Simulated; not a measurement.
# CrAgS2: parallel and opposed starts

Aim: find out whether CrAgS2 carries moments, and which collinear order costs least.

Main program and level: unnamed code; PBEsol with U = 3.5 eV on Cr d; plane-wave spin-polarised DFT, collinear, default PAW files, self-consistent single point.

The database entry behind the starting cell differs from later determinations by our own check (c about 0.3 % short), so it need not match the best structure at ambient conditions.

In doubt: warnings of the run leave room for a lower electronic state (step 3), so energies may not be the lowest and differences between runs may mislead.

## 1. Set-up

It takes space group R3m (No. 160, trigonal). The conventional cell has a = 3.497 Å, b = 3.497 Å, c = 20.481 Å, α = 90.00°, β = 90.00°, γ = 120.00°. Nearest to Cr lie 6 S at 2.39 to 2.45 Å. Ag has 4 S at 2.36 to 2.71 Å nearest. Nearest to S lie 1 Ag at 2.36 Å and 3 Cr at 2.39 Å. S has 3 Cr at 2.45 Å and 3 Ag at 2.71 Å nearest. Farther neighbours and most contacts between anions are not listed.

Structure file:

```cif
data_structure
_symmetry_space_group_name_H-M 'P 1'
_symmetry_Int_Tables_number 1
_cell_length_a 7.1194
_cell_length_b 7.1194
_cell_length_c 7.1194
_cell_angle_alpha 28.438
_cell_angle_beta 28.438
_cell_angle_gamma 28.438
_cell_volume 72.32
loop_
_atom_site_label
_atom_site_type_symbol
_atom_site_fract_x
_atom_site_fract_y
_atom_site_fract_z
_atom_site_occupancy
Cr1 Cr 0.00000 0.00000 0.00000 1
Ag2 Ag 0.15600 0.15600 0.15600 1
S3 S 0.27130 0.27130 0.27130 1
S4 S 0.73410 0.73410 0.73410 1
```

## 2. Run 1 (ferro +)

A self-consistent run from these starting moments shows which magnetic state they lead to.

All moments start parallel, the simplest order.

Contents of input.yaml:

```yaml
crystal:
  lattice:
    - [1.7487, 1.0096124157, 6.827]
    - [-1.7487, 1.0096124157, 6.827]
    - [0.0, -2.0192248315, 6.827]
  atoms:
    - { symbol: Cr, position: [0.0, 0.0, 0.0], spin: 3.0 }
    - { symbol: Ag, position: [0.156, 0.156, 0.156] }
    - { symbol: S, position: [0.2713, 0.2713, 0.2713] }
    - { symbol: S, position: [0.7341, 0.7341, 0.7341] }
magnetization:
  spin_polarized: true
kpoints:
  mp_grid: { grid: [10, 10, 10] }
hamiltonian:
  xc: pbesol
  hubbard: { sites: [{ species: Cr, l: d, u_eff: 3.5 }] }
scf:
  occupations: { method: fermi_dirac, width: 0.02 }
checkpoint:
  write: ground.run
  compress: false
  write_wavefunctions: false
  write_every: 100000
```

Run with:

```console
$ dft run input.yaml --threads 4 --pin off --max-ram 8192MiB --backend cpu --events-out ev --progress --plain --runs-dir out
```

Numbers of over 12 decimals in the logs are rounded to 6 here.

Output:

```text
basis.fft_grid_basis auto: the FFT boxes are laid along the combinations [[1, 0, -1], [0, 1, -1], [0, 0, 1]] of the cell's own vectors, 3.497, 3.497 and 7.119 Å long. The dense box has 24×24×48 points. Along the cell's own vectors, as sized, it would have 48×48×48, 4.00 times as many. Of the 6 symmetry operations that the crystal satisfies within crystal.symmetry.tolerance (time reversal apart; of a slab, those that  [...]
Cr: projections on atomic orbitals take those of the free atom [Ne] 3s2 3p6 3d5 4s1, of charge +0.00 (hamiltonian.pseudopotentials.projection_atoms); the dataset's partial waves leave at most 7.0e-7 of an orbital's norm unspanned inside its sphere
Ag: projections on atomic orbitals take those of the free atom [Ar 3d10] 4s2 4p6 4d10 5s1, of charge +0.00 (hamiltonian.pseudopotentials.projection_atoms); the dataset's partial waves leave at most 1.2e-5 of an orbital's norm unspanned inside its sphere
S: projections on atomic orbitals take those of the free atom [Ne] 3s2 3p4, of charge +0.00 (hamiltonian.pseudopotentials.projection_atoms); the dataset's partial waves leave at most 1.6e-7 of an orbital's norm unspanned inside its sphere
Engine: dft, x86_64-unknown-linux-gnu
Pseudopotentials: kind: paw
Pseudopotential: Cr, paw, valence charge 14, recommended cutoff 420 eV (normal), Cr.paw
Pseudopotential: Ag, paw, valence charge 19, recommended cutoff 420 eV (normal), Ag.paw
Pseudopotential: S, paw, valence charge 6, recommended cutoff 420 eV (normal), S.paw
Functional definition: PBEsol
  exchange = pbesol_x
  correlation = pbesol_c
Crystal: 4 atoms, lattice volume = 72.319 Å³
Basis set: ecut = 420 eV, 1415 PW (Γ), FFT grids on a1−a3, a2−a3, a3
Bands: 29, of which v1, the nominal top of the filled ones, is band 23 counted from 1 (22 counted from 0)
Symmetry: 6 space group operations
Space group: R3m (ITA 160), of the structure as read, at distance tolerance 4.2e-5 Å
Magnetic group: BNS 160.65 (UNI 1295), of the structure as read, at distance tolerance 4.2e-5 Å
k-points: 116 of 1000 (time reversal used)
Non-local potential: Cr, projectors of the file, l = 0: 3, l = 1: 2, l = 2: 3, l = 3: 1
Non-local potential: Ag, projectors of the file, l = 0: 3, l = 1: 2, l = 2: 2, l = 3: 1
Non-local potential: S, projectors of the file, l = 0: 2, l = 1: 2, l = 2: 2
PAW form: soft (Blöchl's): semilocal exchange-correlation on the pseudo side does not see the compensation charge
PAW frozen core: Cr, regenerated for the run's functional, and the local potential with it (the file was generated under x = pbe(κ = 0.804, μ = 0.219515), c = pbe(β = 0.066725))
PAW frozen core: Ag, regenerated for the run's functional, and the local potential with it (the file was generated under x = pbe(κ = 0.804, μ = 0.219515), c = pbe(β = 0.066725))
PAW frozen core: S, regenerated for the run's functional, and the local potential with it (the file was generated under x = pbe(κ = 0.804, μ = 0.219515), c = pbe(β = 0.066725))
PAW one-centre angular grid: Cr, 590 points (default); XC on 64 Gauss nodes
PAW one-centre angular grid: Ag, 590 points (default); XC on 64 Gauss nodes
PAW one-centre angular grid: S, 110 points (default); XC on 64 Gauss nodes
Initial density: superposition of atomic densities (chi_scale 0.1, normalization cell, long waves kept (reshape's long-wave potential 0.20 eV rms))
Starting moments: Σ|m| = 3 μB on 1 of 4 sites
Initial wavefunctions: pseudopotential atomic-orbital guess
Functional: x = pbesol(κ = 0.804, μ = 0.123457), c = pbesol(β = 0.046)
SCF iter   1: F=—  HF=-12641.762413 eV  |F-HF|=—  |Δ(HF+E_count)|=         —  Δρ=5.75e-2 (↑5.75e-2 ↓3.39e-2)  dr2=1.57e1  dr2_m=3.38e-1  M=3.039 μB ∫|m|=4.112 μB  β_m=1.00  ethr=3.10e-3  ⟨swp⟩=5.8  Hψ=27299  notcnv=0
preconditioner: auto → Kerker (q_TF=auto, 2.521 Å⁻¹)  [metal: Δε(μ)=0.009 eV  Ē_g=7.850 eV  σ=0.020 eV  W_gap=0.12  n_scr=22 (ndim 8)  ℏωp=23.5 eV  f_vac=0.000  D(μ)=1.15/eV (n_scr^D=2)]
spin=Collinear: Kerker preconditioning applied to the charge; magnetization (m = ρ↑ − ρ↓) channel mixes plain (no charge-response kernel on spin).
SCF iter   2: F=—  HF=-12641.119066 eV  |F-HF|=—  |Δ(HF+E_count)|=   6.43e-1  Δρ=2.39e-2 (↑2.39e-2 ↓1.80e-2)  dr2=2.90e0  dr2_m=8.40e-2  M=3.000 μB ∫|m|=3.957 μB  β_m=0.30  ethr=3.10e-3  ⟨swp⟩=2.8  Hψ=13473  notcnv=0  defer=238
preconditioner: auto → Resta (q_TF=auto, 2.521 Å⁻¹)  ε∞=8.8  [insulator: Δε(μ)=0.399 eV  Ē_g=8.446 eV  σ=0.020 eV  W_gap=1.00  n_scr=22 (ndim 8)  ℏωp=23.5 eV  f_vac=0.000  D(μ)=0.00/eV (n_scr^D=0)  ε∞_Penn≈8.8]
spin=Collinear: Resta preconditioning applied to the charge; magnetization (m = ρ↑ − ρ↓) channel mixes plain (no charge-response kernel on spin).
SCF iter   3: F=—  HF=-12640.993142 eV  |F-HF|=—  |Δ(HF+E_count)|=   1.26e-1  Δρ=1.44e-2 (↑1.44e-2 ↓1.20e-2)  dr2=1.40e0  dr2_m=3.67e-2  M=3.000 μB ∫|m|=3.974 μB  β_m=0.30  ethr=3.10e-3  ⟨swp⟩=2.1  Hψ=9730  notcnv=0  defer=275
SCF iter   4: F=—  HF=-12640.846380 eV  |F-HF|=—  |Δ(HF+E_count)|=   1.47e-1  Δρ=7.71e-3 (↑7.71e-3 ↓6.05e-3)  dr2=1.57e-1  dr2_m=1.92e-2  M=3.000 μB ∫|m|=3.967 μB  β_m=1.00  ethr=3.10e-3  ⟨swp⟩=2.4  Hψ=9707  notcnv=0  defer=286
SCF iter   5: F=—  HF=-12640.898788 eV  |F-HF|=—  |Δ(HF+E_count)|=   5.24e-2  Δρ=5.21e-3 (↑5.21e-3 ↓2.39e-3)  dr2=4.27e-2  dr2_m=3.32e-3  M=3.000 μB ∫|m|=3.925 μB  β_m=0.30  ethr=3.48e-4  ⟨swp⟩=2.6  Hψ=10029  notcnv=0  defer=274
SCF iter   6: F=—  HF=-12640.931685 eV  |F-HF|=—  |Δ(HF+E_count)|=   3.29e-2  Δρ=2.70e-3 (↑2.70e-3 ↓1.74e-3)  dr2=1.24e-2  dr2_m=1.50e-3  M=3.000 μB ∫|m|=3.913 μB  β_m=0.30  ethr=9.49e-5  ⟨swp⟩=2.0  Hψ=8537  notcnv=0  defer=274
SCF iter   7: F=—  HF=-12640.950710 eV  |F-HF|=—  |Δ(HF+E_count)|=   1.90e-2  Δρ=1.91e-3 (↑1.04e-3 ↓1.91e-3)  dr2=4.91e-3  dr2_m=4.98e-4  M=3.000 μB ∫|m|=3.907 μB  β_m=1.00  ethr=2.75e-5  ⟨swp⟩=2.3  Hψ=10708  notcnv=0  defer=274
SCF iter   8: F=—  HF=-12640.962609 eV  |F-HF|=—  |Δ(HF+E_count)|=   1.19e-2  Δρ=2.13e-3 (↑2.13e-3 ↓4.00e-4)  dr2=4.10e-3  dr2_m=8.53e-4  M=3.000 μB ∫|m|=3.868 μB  β_m=0.30  ethr=1.09e-5  ⟨swp⟩=2.0  Hψ=12196  notcnv=0  defer=274
SCF iter   9: F=—  HF=-12640.969235 eV  |F-HF|=—  |Δ(HF+E_count)|=   6.63e-3  Δρ=1.28e-3 (↑1.28e-3 ↓5.88e-4)  dr2=9.92e-4  dr2_m=5.39e-4  M=3.000 μB ∫|m|=3.856 μB  β_m=0.30  ethr=9.11e-6  ⟨swp⟩=2.2  Hψ=9722  notcnv=0  defer=274
SCF iter  10: F=—  HF=-12640.973247 eV  |F-HF|=—  |Δ(HF+E_count)|=   4.01e-3  Δρ=1.41e-3 (↑1.41e-3 ↓5.34e-4)  dr2=8.56e-4  dr2_m=6.22e-4  M=3.000 μB ∫|m|=3.841 μB  β_m=0.30  ethr=2.21e-6  ⟨swp⟩=2.1  Hψ=7592  notcnv=0  defer=274
SCF iter  11: F=—  HF=-12640.975704 eV  |F-HF|=—  |Δ(HF+E_count)|=   2.46e-3  Δρ=1.33e-3 (↑1.33e-3 ↓5.49e-4)  dr2=6.83e-4  dr2_m=5.78e-4  M=3.000 μB ∫|m|=3.828 μB  β_m=0.30  ethr=1.90e-6  ⟨swp⟩=1.6  Hψ=7012  notcnv=0  defer=274
SCF iter  12: F=—  HF=-12640.977149 eV  |F-HF|=—  |Δ(HF+E_count)|=   1.45e-3  Δρ=8.25e-4 (↑5.80e-4 ↓8.25e-4)  dr2=5.62e-5  dr2_m=3.26e-4  M=3.000 μB ∫|m|=3.822 μB  β_m=0.30  ethr=1.52e-6  ⟨swp⟩=2.0  Hψ=10257  notcnv=0  defer=274
SCF iter  13: F=—  HF=-12640.978085 eV  |F-HF|=—  |Δ(HF+E_count)|=   9.36e-4  Δρ=9.19e-4 (↑9.19e-4 ↓6.32e-4)  dr2=9.32e-5  dr2_m=3.97e-4  M=3.000 μB ∫|m|=3.810 μB  β_m=0.30  ethr=1.25e-7  ⟨swp⟩=1.7  Hψ=8754  notcnv=0  defer=274
Mixer restart at iter 13: flushing history
spin-set hold released at iteration 13 (site moments contracting): the magnetisation degrees of freedom join the quasi-Newton model from the next iteration; the mixer history was flushed
SCF iter  14: F=—  HF=-12640.978728 eV  |F-HF|=—  |Δ(HF+E_count)|=   6.44e-4  Δρ=8.19e-4 (↑8.19e-4 ↓5.85e-4)  dr2=6.87e-5  dr2_m=3.26e-4  M=3.000 μB ∫|m|=3.802 μB  β_m=0.45  ethr=1.25e-7  ⟨swp⟩=2.0  Hψ=9804  notcnv=0  defer=274
SCF iter  15: F=—  HF=-12640.979948 eV  |F-HF|=—  |Δ(HF+E_count)|=   1.22e-3  Δρ=4.39e-4 (↑4.39e-4 ↓3.12e-4)  dr2=2.22e-5  dr2_m=9.24e-5  M=3.000 μB ∫|m|=3.773 μB  β_m=0.81  ethr=1.25e-7  ⟨swp⟩=2.3  Hψ=12242  notcnv=0  defer=274
SCF iter  16: F=—  HF=-12640.980153 eV  |F-HF|=—  |Δ(HF+E_count)|=   2.05e-4  Δρ=2.72e-4 (↑2.72e-4 ↓9.87e-5)  dr2=1.22e-4  dr2_m=5.37e-6  M=3.000 μB ∫|m|=3.754 μB  β_m=0.63  ethr=4.94e-8  ⟨swp⟩=2.5  Hψ=12993  notcnv=0  defer=274
SCF iter  17: F=—  HF=-12640.980136 eV  |F-HF|=—  |Δ(HF+E_count)|=   1.67e-5  Δρ=5.44e-5 (↑5.44e-5 ↓3.34e-5)  dr2=4.20e-7  dr2_m=1.21e-6  M=3.000 μB ∫|m|=3.755 μB  β_m=0.70  ethr=4.94e-8  ⟨swp⟩=2.0  Hψ=11448  notcnv=0  defer=274
SCF iter  18: F=—  HF=-12640.980137 eV  |F-HF|=—  |Δ(HF+E_count)|=   7.10e-7  Δρ=9.06e-6 (↑4.05e-6 ↓9.06e-6)  dr2=1.15e-7  dr2_m=2.05e-8  M=3.000 μB ∫|m|=3.754 μB  β_m=0.75  ethr=9.34e-10  ⟨swp⟩=2.0  Hψ=11438  notcnv=0  defer=274
SCF iter  19: F=-12640.980137 eV  HF=-12640.980137 eV  |F-HF|=2.21e-9  |Δ(HF+E_count)|=   1.57e-8  Δρ=3.38e-6 (↑3.38e-6 ↓1.40e-6)  dr2=6.82e-9  dr2_m=2.58e-9  M=3.000 μB ∫|m|=3.754 μB  ethr=2.22e-10  ⟨swp⟩=2.2  Hψ=12706  notcnv=0
SCF 1 converged in 19 iterations: F = -12640.980137 eV  dr2 = 6.82e-9
  greatest PAW one-centre occupation: 1.001 electrons in one spin orbital (limit 2), on the Ag atom at site 1 (counted from 0), in its partial waves of l = 0
SCF converged after 19 iterations
Magnetization: 3.0000 μB (24.0000 up, 21.0000 down)
Absolute magnetization: 3.7544 μB (∫|ρ↑−ρ↓|, with the PAW one-centre terms)
Spin contamination: 0.1752 ħ² per cell (⟨S²⟩ above its minimum at these occupations)
Per-site moments (μB) at R_I (Å): [(2.927985, 0.984091), (-0.023056, 0.97410196125), (-0.156199, 0.97410196125), (-0.118043, 1.009126)]
Free energy (F): -12640.980137 eV
Harris-Foulkes:  -12640.980137 eV  (|F-HF|=2.21e-9)
Internal energy: -12640.980137 eV  (E = F + TS)
E sigma→0 (E₀):  -12640.980137 eV
Fermi energy:    10.345075 eV
--- Per-component energies (eV) ---
  E_band       = -587.125659
  E_kinetic    = 1082.809663
  E_local      = -5024.437151  (includes V_loc(G=0)·N_el)
  E_nonlocal   = 224.854091
  E_hartree    = 2191.404840
  E_xc         = -512.704379
  E_vxc        = -584.212531  (∫ρ·V_xc dr)
  E_hubbard    = 1.922146  (on-site DFT+U / exact-exchange correction)
  E_vhub       = -4.416639  (the Hubbard potential's part of the band-sum identity)
  E_paw        = -6173.798587  (= ΣΔE_a)
  E_vpaw       = -664.538085  (= ΣTr[D̂ρ^β])
  E_aug_tail   = 0.000663  (compensation charges beyond the density's cutoff)
  E_ewald      = -4431.638060
  E_core_change = 0.606637  (= ΣΔE_core)
  E_smearing   = -0.000000  (= −TS)
  E_closure    = -0.000000  (closes the sum)
  Σ components = -12640.980137   (vs F -12640.980137, Δ=0.00e0)
Occupation matrices written to <dir>
```

It took 15 s on 4 threads of Intel Xeon 6975P-C (Granite Rapids), shared host; peak memory 0.73 GiB.

Reading the cycles: dr2 is the Hartree energy of the density residual (eV), the measure of convergence; HF is the Harris–Foulkes estimate of the energy, which meets the free energy F at convergence.

Site moment by atom:

| atom | site moment (μB) |
| --- | --- |
| Cr1 | 2.93 |
| Ag2 | -0.02 |
| S3 | -0.16 |
| S4 | -0.12 |

The run ends ferromagnetic, with moments up to 2.93 μB.

## 3. Start 2: antiferro q=(0,0,1/2) +−

Wavevectors q are in fractions of the reciprocal vectors of the first cell as typed.

Now an order with opposed moments, at the same cutoff and smearing.

This order needs a doubled cell of 8 atoms.

input.yaml, the sections that differ from step 2:

```yaml
crystal:
  lattice:
    - [1.7487, 1.0096124157, 6.827]
    - [-1.7487, 1.0096124157, 6.827]
    - [0.0, -4.038449663, 13.654]
  atoms:
    - { symbol: Cr, position: [0.0, 0.0, 0.0], spin: 3.0 }
    - { symbol: Cr, position: [0.0, 0.0, 0.5], spin: -3.0 }
    - { symbol: Ag, position: [0.156, 0.156, 0.078] }
    - { symbol: Ag, position: [0.156, 0.156, 0.578] }
    - { symbol: S, position: [0.2713, 0.2713, 0.13565] }
    - { symbol: S, position: [0.2713, 0.2713, 0.63565] }
    - { symbol: S, position: [0.7341, 0.7341, 0.36705] }
    - { symbol: S, position: [0.7341, 0.7341, 0.86705] }
kpoints:
  mp_grid: { grid: [10, 10, 5] }
# magnetization, hamiltonian, scf, checkpoint: as in step 2
```

Output:

```text
[...]
Crystal: 8 atoms, lattice volume = 144.638 Å³
Basis set: ecut = 420 eV, 2823 PW (Γ)
Bands: 58, of which v1, the nominal top of the filled ones, is band 45 counted from 1 (44 counted from 0)
Symmetry: 2 space group operations
[...]
k-points: 141 of 500 (time reversal used)
[...]
Starting moments: Σ|m| = 6 μB on 2 of 8 sites
Starting magnetic order: antiferromagnet; a translation exchanges its spin sublattices: spin-degenerate at every k-point
[...]
SCF iter   1: F=—  HF=-25283.348595 eV  |F-HF|=—  |Δ(HF+E_count)|=         —  Δρ=4.66e-2 (↑4.66e-2 ↓4.66e-2)  dr2=3.16e1  dr2_m=5.73e-1  M=0.000 μB ∫|m|=7.784 μB  β_m=1.00  ethr=3.10e-3  ⟨swp⟩=6.0  Hψ=30549  notcnv=0  defer=79
[...]
SCF iter  21: F=-25281.884780 eV  HF=-25281.884780 eV  |F-HF|=2.87e-10  |Δ(HF+E_count)|=   1.75e-9  Δρ=2.93e-7 (↑2.93e-7 ↓2.93e-7)  dr2=5.54e-10  dr2_m=3.63e-11  M=0.000 μB ∫|m|=7.193 μB  ethr=1.56e-11  ⟨swp⟩=1.0  Hψ=20587  notcnv=0
SCF 1 converged in 21 iterations: F = -25281.884780 eV  dr2 = 5.54e-10
[...]
WARN: an SCF from ferromagnetic starting moments (-3.11, -3.11, 0.00, 0.00, 0.00, 0.00, 0.00, 0.00 Bohr magnetons, atom by atom) was not made, by what the run has read of turns of its moments that order reads lower: the deck asks for what bars it, or types moments that do (magnetization.spin_polarized, in the input reference, names some of the keys), or the run goes by scf.lower_state_search: light, the default, which as a rule tries one only behind a close that has lost an order of both signs, or on which an open d or half-filled 4f shell of a PAW file has lost a moment that was set nearer to Hund's than to what is left; [rest of the remark cut]
SCF converged after 21 iterations
an eigenvalue changed by more than its tolerance at an iteration that met the thresholds in force, so the SCF went on 1 time: the last check found none over its tolerance
Magnetization: 0.0000 μB (45.0000 up, 45.0000 down)
Absolute magnetization: 7.1993 μB (∫|ρ↑−ρ↓|, with the PAW one-centre terms)
[...]
Per-site moments (μB) at R_I (Å): [(2.872407, 0.984091), (-2.872407, 0.984091), (-0.000159867, 0.97410196125), (0.000159867, 0.97410196125), (-0.048303, 0.97410196125), (0.048303, 0.97410196125), (0.036672, 1.009126), (-0.036672, 1.009126)]
Free energy (F): -25281.884780 eV
[...]
Internal energy: -25281.884780 eV  (E = F + TS)
E sigma→0 (E₀):  -25281.884780 eV
Fermi energy:    10.416017 eV
[...]
Occupation matrices written to <dir>
```

Run time: 61 s. Hardware: 4 threads; peak memory 2 GiB; 3.8 min of CPU time.

Site moment by atom:

| atom | site moment (μB) |
| --- | --- |
| Cr1 | 2.87 |
| Cr2 | -2.87 |
| Ag3 | 0.00 |
| Ag4 | 0.00 |
| S5 | -0.05 |
| S6 | 0.05 |
| S7 | 0.04 |
| S8 | -0.04 |

The run ends antiferromagnetic, with moments up to 2.87 μB, 9.44 meV an atom above the first run in free energy.

## 4. The states side by side

Lowest of the starts tried; no proof of the ground state. Ranking, by row:

| typed order | final state | order kept | energy over the lowest (meV an atom) | energy (meV a magnetic atom) | largest moment (μB) | net moment (μB a cell) | atoms |
| --- | --- | --- | --- | --- | --- | --- | --- |
| ferro + | ferromagnetic | yes | 0 | 0 | 2.928 | 3 | 4 |
| antiferro q=(0,0,1/2) +- | antiferromagnetic | yes | 9.437 | 37.75 | 2.872 | 0 | 8 |

## 5. Summary of results

```
lowest state found                : ferromagnetic (typed ferro +)
largest site moment in that state : 2.93 μB
net moment a cell in that state   : 3 μB
next state                        : antiferromagnetic, 37.7 meV a magnetic atom higher
```

In words: Of the runs that finished, the ferromagnetic state from the start «ferro +» lies lowest, with moments up to 2.93 μB, 38 meV a magnetic atom below the next, an antiferromagnetic state. The moments on Cr change by no more than 2 % between the orders, so they keep their size. A coupling run on the lowest state with moments reads a negative rotation (-1.9 meV a cell at q = (-0.50, -0.50, -0.50) of its cell, a point of a coarse mesh), so another order, collinear or not, may lie lower; for orders in the ranking the self-consistent energies outweigh this reading.

To bear in mind: Only 2 distinct collinear end states were compared; further patterns, canted and longer-period orders are not in the ranking. The cell is a database entry; whether it is the phase that this substance takes at low temperature was not checked, so the results belong to this structure alone.

[Logs and program files are shortened in this print: banners, set-up blocks, solver, clock and traceback lines can be left out without a mark of their own.]

[Logs are printed without paths, hosts, clocks, repeated set-up lines and the standing remarks that a program may print on its own settings, such as how far it seeks lower states.]

[Hosts, paths, dates, database ids (printed as entryN), source tags and the programs' standing remarks are cut or masked in the printed files.]

[Where a cell is said to come from a database of computed structures, the database is the Materials Project.]
